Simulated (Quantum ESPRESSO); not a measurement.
# Angle-resolved view of monolayer T-ZrS2, strain +5 %

How far below the vacuum do the levels of monolayer T-ZrS2, strain +5 % lie, and where along the normal do they sit?

Calculated with Quantum ESPRESSO 7.5; DFT, PBEsol, plane waves, ultrasoft GBRV pseudopotentials, scalar-relativistic.

### Step 1. Set-up

Symmetry: P-3m1, No. 164, trigonal system. The conventional cell has a = 3.630 Å, b = 3.630 Å, c = 5.850 Å, α = 90.00°, β = 90.00°, γ = 120.00°. Nearest to Zr lie 6 S at 2.55 Å. S has 3 Zr at 2.55 Å nearest. Farther neighbours and most contacts between anions are not listed.

Coordinates:

```cif
data_structure
_symmetry_space_group_name_H-M 'P-3m1'
_symmetry_Int_Tables_number 164
_cell_length_a 3.6300
_cell_length_b 3.6300
_cell_length_c 5.8500
_cell_angle_alpha 90.000
_cell_angle_beta 90.000
_cell_angle_gamma 120.000
_cell_volume 66.76
loop_
_atom_site_label
_atom_site_type_symbol
_atom_site_symmetry_multiplicity
_atom_site_Wyckoff_symbol
_atom_site_fract_x
_atom_site_fract_y
_atom_site_fract_z
_atom_site_occupancy
Zr1 Zr 1 a 0.00000 0.00000 0.00000 1
S1 S 2 d 0.66667 0.33333 0.75080 1
```

### Step 2. The crystal that the slab is cut from

The crystal itself, as given and without relaxation, is the reference for what the surface changes.

The input, scf.in:

```
&control
  calculation = 'scf'
  prefix = 'pes'
  outdir = './tmp'
  pseudo_dir = './pp'
  tprnfor = .true.
  tstress = .true.
/
&system
  ibrav = 0
  nat = 3
  ntyp = 2
  ecutwfc = 40.0
  ecutrho = 200.0
  occupations = 'smearing'
  nbnd = 16
  smearing = 'fd'
  degauss = 0.00147
/
&electrons
  conv_thr = 1.8e-08
  mixing_beta = 0.5
  electron_maxstep = 120
/
ATOMIC_SPECIES
Zr 91.2240 zr_pbesol_v1.uspp.F.UPF
S 32.0600 s_pbesol_v1.4.uspp.F.UPF
CELL_PARAMETERS angstrom
 3.629999041 0.000000000 0.000000000
 -1.814999520 3.143671385 0.000000000
 0.000000000 0.000000000 5.850000000
ATOMIC_POSITIONS crystal
Zr 0.000000000 0.000000000 0.000000000
S 0.666666667 0.333333333 0.750800000
S 0.333333333 0.666666667 0.249200000
K_POINTS automatic
6 6 4 0 0 0
```

Run with:

```
> OMP_NUM_THREADS=1 mpirun -n 4 pw.x -nk 4 -in scf.in > scf.out
```

Output:

```text
Program PWSCF v.7.5 starts

     This program is part of the open-source Quantum ESPRESSO suite
     for quantum simulation of materials; please cite
         "P. Giannozzi et al., J. Phys.:Condens. Matter 21 395502 (2009);
         "P. Giannozzi et al., J. Phys.:Condens. Matter 29 465901 (2017);
         "P. Giannozzi et al., J. Chem. Phys. 152 154105 (2020);
          URL
     in publications or presentations arising from this work. More details at

     Parallel version (MPI & OpenMP), running on       4 processor cores
     Number of MPI processes:                 4
     Threads/MPI process:                     1

     MPI processes distributed on     1 nodes
     171311 MiB available memory on the printing compute node when the environment starts

     Current dimensions of program PWSCF are:
     Max number of different atomic species (ntypx) = 10
     Max number of k-points (npk) =  40000
     Max angular momentum in pseudopotentials (lmaxx) =  4
     Message from routine setup:
     using ibrav=0 with symmetry is DISCOURAGED, use correct ibrav instead

     K-points division:     npool     =       4
     Subspace diagonalization in iterative solution of the eigenvalue problem:
     a serial algorithm will be used

     G-vector sticks info
     --------------------
     sticks:   dense  smooth     PW     G-vecs:    dense   smooth      PW
     Sum         649     511    163                21541    15363    2623

     Using Slab Decomposition

     bravais-lattice index     =            0
     lattice parameter (alat)  =       6.8597  a.u.
     unit-cell volume          =     450.5014 (a.u.)^3
     number of atoms/cell      =            3
     number of atomic types    =            2
     number of electrons       =        24.00
     number of Kohn-Sham states=           16
     kinetic-energy cutoff     =      40.0000  Ry
     charge density cutoff     =     200.0000  Ry
     scf convergence threshold =      1.8E-08
     mixing beta               =       0.5000
     number of iterations used =            8  plain     mixing
     Exchange-correlation= SLA  PW   PSX  PSC
                           (   1   4  10   8   0   0   0)

     celldm(1)=   6.859704  celldm(2)=   0.000000  celldm(3)=   0.000000
     celldm(4)=   0.000000  celldm(5)=   0.000000  celldm(6)=   0.000000

     crystal axes: (cart. coord. in units of alat)
               a(1) = (   1.000000   0.000000   0.000000 )
               a(2) = (  -0.500000   0.866025   0.000000 )
               a(3) = (   0.000000   0.000000   1.611571 )

     reciprocal axes: (cart. coord. in units 2 pi/alat)
               b(1) = (  1.000000  0.577350 -0.000000 )
               b(2) = (  0.000000  1.154701  0.000000 )
               b(3) = (  0.000000 -0.000000  0.620513 )

     PseudoPot. # 1 for Zr read from file:
     ./pp/zr_pbesol_v1.uspp.F.UPF
     Pseudo is Ultrasoft + core correction, Zval = 12.0
     Generated by new atomic code, or converted to UPF format
     Using radial grid of  887 points,  6 beta functions with:
                l(1) =   0
                l(2) =   0
                l(3) =   1
                l(4) =   1
                l(5) =   2
                l(6) =   2
     Q(r) pseudized with  6 coefficients,  rinner =    1.200   1.200   1.200
                                                       1.200   1.200

     PseudoPot. # 2 for S  read from file:
     ./pp/s_pbesol_v1.4.uspp.F.UPF
     Pseudo is Ultrasoft + core correction, Zval =  6.0
     Generated by new atomic code, or converted to UPF format
     Using radial grid of  907 points,  6 beta functions with:
                l(1) =   0
                l(2) =   0
                l(3) =   1
                l(4) =   1
                l(5) =   2
                l(6) =   2
     Q(r) pseudized with  8 coefficients,  rinner =    1.300   1.300   1.300
                                                       1.300   1.300

     atomic species   valence    mass     pseudopotential
     Zr               12.00    91.22400     Zr( 1.00)
     S                 6.00    32.06000     S ( 1.00)

     12 Sym. Ops., with inversion, found

   Cartesian axes

     site n.     atom                  positions (alat units)
         1        Zr     tau(   1) = (   0.0000000   0.0000000   0.0000000  )
         2        S      tau(   2) = (   0.5000000   0.2886751   1.2099673  )
         3        S      tau(   3) = (  -0.0000000   0.5773503   0.4016034  )

     number of k points=    24  Fermi-Dirac smearing, width (Ry)=  0.0015
                       cart. coord. in units 2pi/alat
        k(    1) = (   0.0000000   0.0000000   0.0000000), wk =   0.0138889
        k(    2) = (   0.0000000   0.0000000   0.1551282), wk =   0.0277778
        k(    3) = (   0.0000000   0.0000000  -0.3102563), wk =   0.0138889
        k(    4) = (   0.0000000   0.1924501   0.0000000), wk =   0.0833333
        k(    5) = (   0.0000000   0.1924501   0.1551282), wk =   0.0833333
        k(    6) = (   0.0000000   0.1924501  -0.3102563), wk =   0.0833333
        k(    7) = (   0.0000000   0.3849002   0.0000000), wk =   0.0833333
        k(    8) = (   0.0000000   0.3849002   0.1551282), wk =   0.0833333
        k(    9) = (   0.0000000   0.3849002  -0.3102563), wk =   0.0833333
        k(   10) = (   0.0000000  -0.5773503   0.0000000), wk =   0.0416667
        k(   11) = (   0.0000000  -0.5773503   0.1551282), wk =   0.0833333
        k(   12) = (   0.0000000  -0.5773503  -0.3102563), wk =   0.0416667
        k(   13) = (   0.1666667   0.2886751   0.0000000), wk =   0.0833333
        k(   14) = (   0.1666667   0.2886751   0.1551282), wk =   0.1666667
        k(   15) = (   0.1666667   0.2886751  -0.3102563), wk =   0.0833333
        k(   16) = (   0.1666667   0.4811252   0.0000000), wk =   0.1666667
        k(   17) = (   0.1666667   0.4811252   0.1551282), wk =   0.1666667
        k(   18) = (   0.1666667   0.4811252  -0.3102563), wk =   0.1666667
        k(   19) = (   0.3333333   0.5773503   0.0000000), wk =   0.0277778
        k(   20) = (   0.3333333   0.5773503   0.1551282), wk =   0.0555556
        k(   21) = (   0.3333333   0.5773503  -0.3102563), wk =   0.0277778
        k(   22) = (   0.0000000   0.1924501  -0.1551282), wk =   0.0833333
        k(   23) = (   0.0000000   0.3849002  -0.1551282), wk =   0.0833333
        k(   24) = (  -0.1666667   0.4811252  -0.1551282), wk =   0.1666667

     Dense  grid:    21541 G-vectors     FFT dimensions: (  32,  32,  50)

     Smooth grid:    15363 G-vectors     FFT dimensions: (  27,  27,  45)

     Estimated max dynamical RAM per process >      36.87 MB

[...]
iteration #  4     ecut=    40.00 Ry     beta= 0.50
     Davidson diagonalization with overlap
     ethr =  5.37E-05,  avg # of iterations =  1.1

     negative rho (up, down):  6.377E-02 0.000E+00

     total cpu time spent up to now is        3.7 secs

     total energy              =    -147.49937772 Ry
     estimated scf accuracy    <       0.00099505 Ry

     iteration #  5     ecut=    40.00 Ry     beta= 0.50
     Davidson diagonalization with overlap
     ethr =  4.15E-06,  avg # of iterations =  4.8

     negative rho (up, down):  6.380E-02 0.000E+00

     total cpu time spent up to now is        4.4 secs

     total energy              =    -147.49950914 Ry
     estimated scf accuracy    <       0.00066140 Ry

     iteration #  6     ecut=    40.00 Ry     beta= 0.50
     Davidson diagonalization with overlap
     ethr =  2.76E-06,  avg # of iterations =  2.0

     negative rho (up, down):  6.378E-02 0.000E+00

     total cpu time spent up to now is        5.0 secs

     total energy              =    -147.49965471 Ry
     estimated scf accuracy    <       0.00001407 Ry

     iteration #  7     ecut=    40.00 Ry     beta= 0.50
     Davidson diagonalization with overlap
     ethr =  5.86E-08,  avg # of iterations =  3.2

     negative rho (up, down):  6.378E-02 0.000E+00

     total cpu time spent up to now is        5.7 secs

     total energy              =    -147.49966032 Ry
     estimated scf accuracy    <       0.00000109 Ry

     iteration #  8     ecut=    40.00 Ry     beta= 0.50
     Davidson diagonalization with overlap
     ethr =  4.53E-09,  avg # of iterations =  4.8

     negative rho (up, down):  6.377E-02 0.000E+00

     total cpu time spent up to now is        6.5 secs

     total energy              =    -147.49966074 Ry
     estimated scf accuracy    <       0.00000073 Ry

     iteration #  9     ecut=    40.00 Ry     beta= 0.50
     Davidson diagonalization with overlap
     ethr =  3.05E-09,  avg # of iterations =  2.0

     negative rho (up, down):  6.377E-02 0.000E+00

     total cpu time spent up to now is        7.0 secs

     total energy              =    -147.49966080 Ry
     estimated scf accuracy    <       0.00000007 Ry

     iteration # 10     ecut=    40.00 Ry     beta= 0.50
     Davidson diagonalization with overlap
     ethr =  2.75E-10,  avg # of iterations =  3.2

     negative rho (up, down):  6.377E-02 0.000E+00

     total cpu time spent up to now is        7.6 secs

     End of self-consistent calculation

          k = 0.0000 0.0000 0.0000 (  1907 PWs)   bands (ev):

   -41.5194 -19.6344 -19.4641 -19.4641  -5.4881  -3.9219   2.7043   4.5098
     4.5098   7.2576   7.2576   7.3514   8.8457   8.8457   9.5462  12.2074

          k = 0.0000 0.0000 0.1551 (  1888 PWs)   bands (ev):

   -41.5194 -19.6348 -19.4641 -19.4641  -5.3627  -4.1269   3.1647   4.5318
     4.5318   6.4245   7.1779   7.1779   8.8255   8.8255   9.8392  12.4167

          k = 0.0000 0.0000-0.3103 (  1906 PWs)   bands (ev):

   -41.5194 -19.6352 -19.4641 -19.4641  -5.1849  -4.3801   3.9022   4.5545
     4.5545   5.3790   7.1004   7.1004   8.8048   8.8048   9.9739  12.6433

          k = 0.0000 0.1925 0.0000 (  1912 PWs)   bands (ev):

   -41.5138 -19.6180 -19.5402 -19.4804  -5.1974  -3.9929   3.0986   4.2638
     4.6709   5.7324   6.6215   7.2471   8.8458   9.5831   9.8875  11.9003

          k = 0.0000 0.1925 0.1551 (  1921 PWs)   bands (ev):

   -41.5138 -19.6183 -19.5402 -19.4804  -5.0913  -4.1424   3.3144   4.3266
     4.6438   5.5864   6.6799   6.9077   8.8104   9.5860  10.2915  11.8219

          k = 0.0000 0.1925-0.3103 (  1930 PWs)   bands (ev):

   -41.5138 -19.6186 -19.5402 -19.4804  -4.9069  -4.3788   3.7736   4.1594
     4.6917   5.7333   6.2811   6.5452   8.7984   9.5912  10.4722  11.7180

          k = 0.0000 0.3849 0.0000 (  1920 PWs)   bands (ev):

   -41.5026 -19.6894 -19.5836 -19.5128  -4.5914  -4.0872   3.5244   4.0951
     4.4533   4.8424   6.1198   6.2111   8.4701  10.3227  10.6433  12.7417

          k = 0.0000 0.3849 0.1551 (  1929 PWs)   bands (ev):

   -41.5026 -19.6894 -19.5838 -19.5128  -4.6260  -4.0325   3.2149   3.8133
     4.7370   4.8955   6.3027   6.7476   8.3318  10.3487  10.8778  12.2027

          k = 0.0000 0.3849-0.3103 (  1932 PWs)   bands (ev):

[...]
k = 0.0000-0.5774 0.0000 (  1926 PWs)   bands (ev):

[...]
k = 0.0000-0.5774 0.1551 (  1938 PWs)   bands (ev):

[...]
k = 0.0000-0.5774-0.3103 (  1924 PWs)   bands (ev):

[...]
k = 0.1667 0.2887 0.0000 (  1919 PWs)   bands (ev):

[...]
k = 0.1667 0.2887 0.1551 (  1923 PWs)   bands (ev):

[...]
k = 0.1667 0.2887-0.3103 (  1924 PWs)   bands (ev):

[...]
k = 0.1667 0.4811 0.0000 (  1931 PWs)   bands (ev):

[...]
k = 0.1667 0.4811 0.1551 (  1927 PWs)   bands (ev):

[...]
k = 0.1667 0.4811-0.3103 (  1926 PWs)   bands (ev):

[...]
k = 0.3333 0.5774 0.0000 (  1947 PWs)   bands (ev):

[...]
k = 0.3333 0.5774 0.1551 (  1932 PWs)   bands (ev):

[...]
k = 0.3333 0.5774-0.3103 (  1908 PWs)   bands (ev):

   -41.4942 -19.6685 -19.6685 -19.5595  -4.1057  -4.1057   3.6832   3.6832
     4.1816   5.2002   5.4546   5.4546   9.6583  10.1359  10.1359  13.0092

          k = 0.0000 0.1925-0.1551 (  1921 PWs)   bands (ev):

   -41.5138 -19.6183 -19.5402 -19.4804  -5.0725  -4.1714   3.4372   4.2125
     4.7215   5.7532   6.4858   6.7292   8.8114   9.5911  10.1032  11.7700

          k = 0.0000 0.3849-0.1551 (  1929 PWs)   bands (ev):

   -41.5026 -19.6894 -19.5838 -19.5128  -4.4400  -4.2574   3.4872   4.0710
     4.8397   4.8444   5.8953   6.1033   8.4603  10.3744  10.5091  12.7567

          k =-0.1667 0.4811-0.1551 (  1927 PWs)   bands (ev):

   -41.4970 -19.7227 -19.5723 -19.5641  -4.2866  -4.0852   3.2166   3.9669
     4.7869   5.0585   5.2739   5.8726   9.1134  10.1284  10.8281  12.2500

     the Fermi energy is     7.7068 ev

!    total energy              =    -147.49966082 Ry
     estimated scf accuracy    <          4.4E-10 Ry
     smearing contrib. (-TS)   =      -0.00000000 Ry
     internal energy E=F+TS    =    -147.49966082 Ry

     The total energy is F=E-TS. E is the sum of the following terms:
     one-electron contribution =     -47.32378249 Ry
     hartree contribution      =      32.10102212 Ry
     xc contribution           =     -34.39782973 Ry
     ewald contribution        =     -97.87907072 Ry

     convergence has been achieved in  10 iterations

     negative rho (up, down):  6.377E-02 0.000E+00

     Forces acting on atoms (cartesian axes, Ry/au):

     atom    1 type  1   force =     0.00000000   -0.00000000    0.00000000
     atom    2 type  2   force =    -0.00000000   -0.00000000    0.00361872
     atom    3 type  2   force =    -0.00000000   -0.00000000   -0.00361872

     Total force =     0.005118     Total SCF correction =     0.000005

     Computing stress (Cartesian axis) and pressure

     negative rho (up, down):  6.377E-02 0.000E+00
          total   stress  (Ry/bohr**3)                   (kbar)     P=       -3.89
  -0.00002208   0.00000000   0.00000000           -3.25        0.00        0.00
   0.00000000  -0.00002208   0.00000000            0.00       -3.25        0.00
   0.00000000   0.00000000  -0.00003515            0.00        0.00       -5.17

     XML data file, charge density, pseudopotentials, collected wavefunctions

     Called by init_run:

     Called by electrons:

     Called by c_bands:

     Called by *egterg:

     Called by h_psi:
                                        0.00s GPU  (     248 calls)

     General routines

     Parallel routines

=------------------------------------------------------------------------------=
   JOB DONE.
=------------------------------------------------------------------------------=
```

Run time: 8.9 s. Hardware: 4 MPI ranks of Arm Neoverse N1, shared host; 35 s of CPU time.

A gap read on the k-mesh alone can miss the band edges.

Numbers from this step:

* free energy: -2006.8351 eV
* Fermi energy: 7.707 eV
* pressure: -0.389 GPa
* gap on the k-mesh: 0.7319 eV

At this level the gap is 0.73 eV on the k-mesh of the self-consistent run, which can miss the band edges.

(Continued in part 2 of 5.)

[Logs are printed without paths, hosts, clocks, repeated set-up lines and the standing remarks that a program may print on its own settings, such as how far it seeks lower states.]

[Hosts, paths, dates, database ids (printed as entryN), source tags and the programs' standing remarks are cut or masked in the printed files.]

[Maps of the electrostatic potential energy from the unnamed code leave out the sawtooth potential of an applied field or a dipole correction, so their vacuum need not be flat; work functions include it.]
